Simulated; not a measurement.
## amorphous 32Ga2O3-68GeO2 (mol %): does DFT keep the structure that the potential made?

How the cell was made: 69 atoms (12 Fe, 13 Ge, 44 O) placed at random at 3.75 g/cm^3, melted at 5000 K for 10 ps at fixed volume with the Morse and Coulomb pair potential with partial charges (Pedone, Malavasi, Menziani, Cormack and Segre, J. Phys. Chem. B 110, 11780 (2006)). Quenched from 5000 K to 300 K at 20 K/ps and fixed volume, held 5 ps, then minimised at fixed cell. Then Fe was replaced by Ga and the cell scaled by 1.006 (the potential has no terms for the new elements, so the cell is a start for a DFT relaxation). It then ran for 0.33 ps of ab initio molecular dynamics with the program (LDA, PAW, plane waves); the last two thirds are averaged (112 frames, mean temperature 390 K). Composition: Ga 17.4, Ge 18.8, O 63.8 atom %, 69 atoms, 3.953 g/cm³.

The question is how far the functional moves the structure, and what X-rays and neutrons would then show.

The step of 1 fs has to resolve the fastest vibration, that of the lightest atoms and stiffest bonds. The volume is fixed, since the run is too short for a cell to find its own. One k-point, Γ, is the usual economy for a cell of this size. A Langevin thermostat samples the right structure once equilibrated, but its friction lowers diffusion.

Contents of input.yaml:

```yaml
crystal:
  lattice:
    - [10.1438, 0.0, 0.0]
    - [0.0, 10.1438, 0.0]
    - [0.0, 0.0, 10.1438]
  atoms:
    - { symbol: Ga, position: [0.37291, 0.11425, 0.3685] }
    - { symbol: Ga, position: [0.43854, 0.61713, 0.29339] }
    - { symbol: Ga, position: [0.62874, 0.93403, 0.39986] }
    - { symbol: Ga, position: [0.47229, 0.7781, 0.60348] }
[... 63 atom lines left out ...]
    - { symbol: O, position: [0.60836, 0.31172, 0.59939] }
    - { symbol: O, position: [0.97171, 0.164, 0.78336] }
kpoints:
  mp_grid: { grid: [1, 1, 1] }
hamiltonian:
  xc: lda
scf:
  occupations: { method: fixed }
output:
  forces: true
md:
  timestep: 1.0
  n_steps: 334
  ensemble: nvt_langevin
  temperature: 400
  initial_velocities: maxwell_boltzmann
  seed: 1615
```

```console
$ dft run input.yaml --threads 4 --pin off --max-ram 8192MiB --backend cpu --events-out ev --progress --plain --runs-dir out
```

```text
Warning: md: disabling space-group detection — thermal motion breaks the input geometry's symmetry, so no spatial operation reduces the k-mesh or symmetrises the density; time reversal is kept, so that k and −k are [...]
Warning: RAYON_NUM_THREADS=4 ignored (pool sized by the plan → 4); use --threads N
Engine: dft, aarch64-unknown-linux-gnu
Pseudopotential: Ga, paw, valence charge 13, recommended cutoff 420 eV (normal), Ga.paw
Pseudopotential: Ge, paw, valence charge 14, recommended cutoff 420 eV (normal), Ge.paw
Pseudopotential: O, paw, valence charge 6, recommended cutoff 420 eV (normal), O.paw
Functional definition: SPW92
Crystal: 69 atoms, lattice volume = 1043.763 Å³
Basis set: ecut = 420 eV, 20341 PW (Γ)
Bands: 370, of which v1, the nominal top of the filled ones, is band 301 counted from 1 (300 counted from 0)
k-points: 1
[... other set-up lines, SCF lines and steps between those shown are left out ...]
md step     0: t =     0.00 fs  T =   394.2 K  F+E_penalty+E_count = -123712.05582272 eV  E_kin = 3.515872 eV  (10 SCF iters)
md step    33: t =    33.00 fs  T =   441.4 K  F+E_penalty+E_count = -123712.41556259 eV  E_kin = 3.936725 eV  (6 SCF iters)
md step    66: t =    66.00 fs  T =   557.4 K  F+E_penalty+E_count = -123712.98553700 eV  E_kin = 4.970973 eV  (6 SCF iters)
md step    99: t =    99.00 fs  T =   405.1 K  F+E_penalty+E_count = -123711.99577807 eV  E_kin = 3.613401 eV  (6 SCF iters)
md step   132: t =   132.00 fs  T =   412.1 K  F+E_penalty+E_count = -123712.90457221 eV  E_kin = 3.675931 eV  (6 SCF iters)
md step   165: t =   165.00 fs  T =   372.2 K  F+E_penalty+E_count = -123713.03222271 eV  E_kin = 3.319716 eV  (6 SCF iters)
md step   198: t =   198.00 fs  T =   394.7 K  F+E_penalty+E_count = -123713.54586085 eV  E_kin = 3.520214 eV  (6 SCF iters)
md step   231: t =   231.00 fs  T =   424.4 K  F+E_penalty+E_count = -123713.82973768 eV  E_kin = 3.784909 eV  (6 SCF iters)
md step   264: t =   264.00 fs  T =   328.0 K  F+E_penalty+E_count = -123713.50283357 eV  E_kin = 2.925174 eV  (5 SCF iters)
md step   297: t =   297.00 fs  T =   348.0 K  F+E_penalty+E_count = -123713.00510340 eV  E_kin = 3.103494 eV  (6 SCF iters)
md step   330: t =   330.00 fs  T =   394.7 K  F+E_penalty+E_count = -123713.37385595 eV  E_kin = 3.520216 eV  (9 SCF iters)
md step   334: t =   334.00 fs  T =   377.1 K  F+E_penalty+E_count = -123713.28219353 eV  E_kin = 3.363517 eV  (9 SCF iters)
[... last step's energies and forces left out ...]
--- MD trajectory: 334 steps, t = 0.0 → 334.0 fs ---
  final state: T = 377.1 K   F+E_penalty+E_count = -123713.28219353 eV   E_kin = 3.363517 eV
```

Time and hardware: 33 min on 4 threads of Arm Neoverse V2, on a shared host, peak memory 1.4 GiB.

S(Q) is the Faber–Ziman total, Σ ci cj fi fj (Sij − 1)/⟨f⟩² + 1. Below 4 Å⁻¹ the partials are summed on the cell's own reciprocal vectors (from 0.62 Å⁻¹) and folded with a Gaussian of σ = 0.14 Å⁻¹; above it they are transforms of g(r) out to 6.9 Å, tapered over the last 40 %. The fold lowers sharp peaks, and with so few vectors their positions are good to about 0.1 Å⁻¹. X-rays take neutral-atom form factors, neutrons coherent lengths (Ga 7.288, Ge 8.185, O 5.8037 fm). G(r) = 4πrρ₀[g(r) − 1] carries the resolution of a Lorch-windowed transform up to 20 Å⁻¹. The patterns are simulated, not measured. The cell is small: beyond half the box only the part of each shell inside it is counted, and low-Q values rest on few vectors.

```csv
pair,counted to (Å),"mean distance, DFT (Å)","neighbours, DFT"
Ge–O,2.26,1.78,4.08
Ga–O,2.42,1.95,4.67
O–O,3.72,3.02,9.61
Ge–Ge,3.70,3.28,2.31
Ga–Ge,3.96,3.37,3.42
```

Neighbours are of the second element around the first, counted to the first minimum of the DFT pair function.

```
Q (Å⁻¹)  X-ray  neutron
    1.0  -0.04     0.34
    1.3   0.27     0.55
    1.6   0.76     0.86
    1.9   0.90     0.86
    2.2   1.05     0.64
    2.5   1.21     0.68
    2.8   0.54     0.68
    3.1   0.49     0.80
    3.4   0.75     0.92
    3.7   0.97     0.96
    4.0   1.26     1.11
    4.3   1.51     1.39
    4.6   1.48     1.50
    4.9   1.11     1.29
    5.2   0.73     0.95
    5.5   0.67     0.75
    5.8   0.87     0.73
    6.1   1.03     0.77
    6.4   1.00     0.82
    6.7   0.93     0.93
    7.0   0.95     1.07
    7.3   1.03     1.17
    7.6   1.10     1.18
    7.9   1.14     1.13
    8.2   1.12     1.06
    8.5   1.01     0.99
    8.8   0.92     0.95
    9.1   0.92     0.93
    9.4   0.96     0.93
    9.7   0.95     0.92
   10.0   0.95     0.93
   10.3   1.00     0.97
   10.6   1.03     1.02
   10.9   1.02     1.05
   11.2   1.02     1.06
   11.5   1.07     1.08
   11.8   1.08     1.08
```

Maxima of G(r), r in Å (Å⁻²): X-ray: 1.81 (2.18), 3.32 (2.31), 4.34 (0.71), 5.50 (0.87), 6.12 (0.38); neutron: 1.81 (3.36), 2.90 (0.84), 4.39 (0.93), 5.48 (0.26).

Bonded neighbours (only these pairs count: cutoffs Ga–O 2.42 Å, Ge–O 2.26 Å): Ga: 4 49 %, 5 34 %, 6 17 %; Ge: 4 92 %, 5 7.7 %; O: 2 61 %, 3 30 %, 4 8.9 %. For Ga–O g doesn't fall to zero at the cutoff, so those shares hang on where it is put. Bridging oxygens per network former of four or fewer bonds: Ge: Q1 25 %, Q2 33 %, Q3 33 %, Q4 8.3 %. Oxygen by network formers bound (Si, B, P, Ge and Al count): none 14 %, one 52 %, two 34 %. O–Ge–O peak at 110°, Ge–O–Ge peak at 134° and O–Ga–O peak at 82°. These counts come from 15 frames.

**Reading.** Anions around each cation, with the position of the first peak: Ga 4.7 (Ga–O 1.84 Å, to 2.42 Å) and Ge 4.1 (Ge–O 1.77 Å, to 2.26 Å). The weights that differ most between the probes (X-ray, neutron): O–O 0.10 and 0.32, Ga–Ge 0.24 and 0.09 and Ge–Ge 0.13 and 0.06. So short a run can't rebuild the bonding pattern of the start.

[Logs are printed without paths, hosts, clocks, repeated set-up lines and the standing remarks that a program may print on its own settings, such as how far it seeks lower states.]
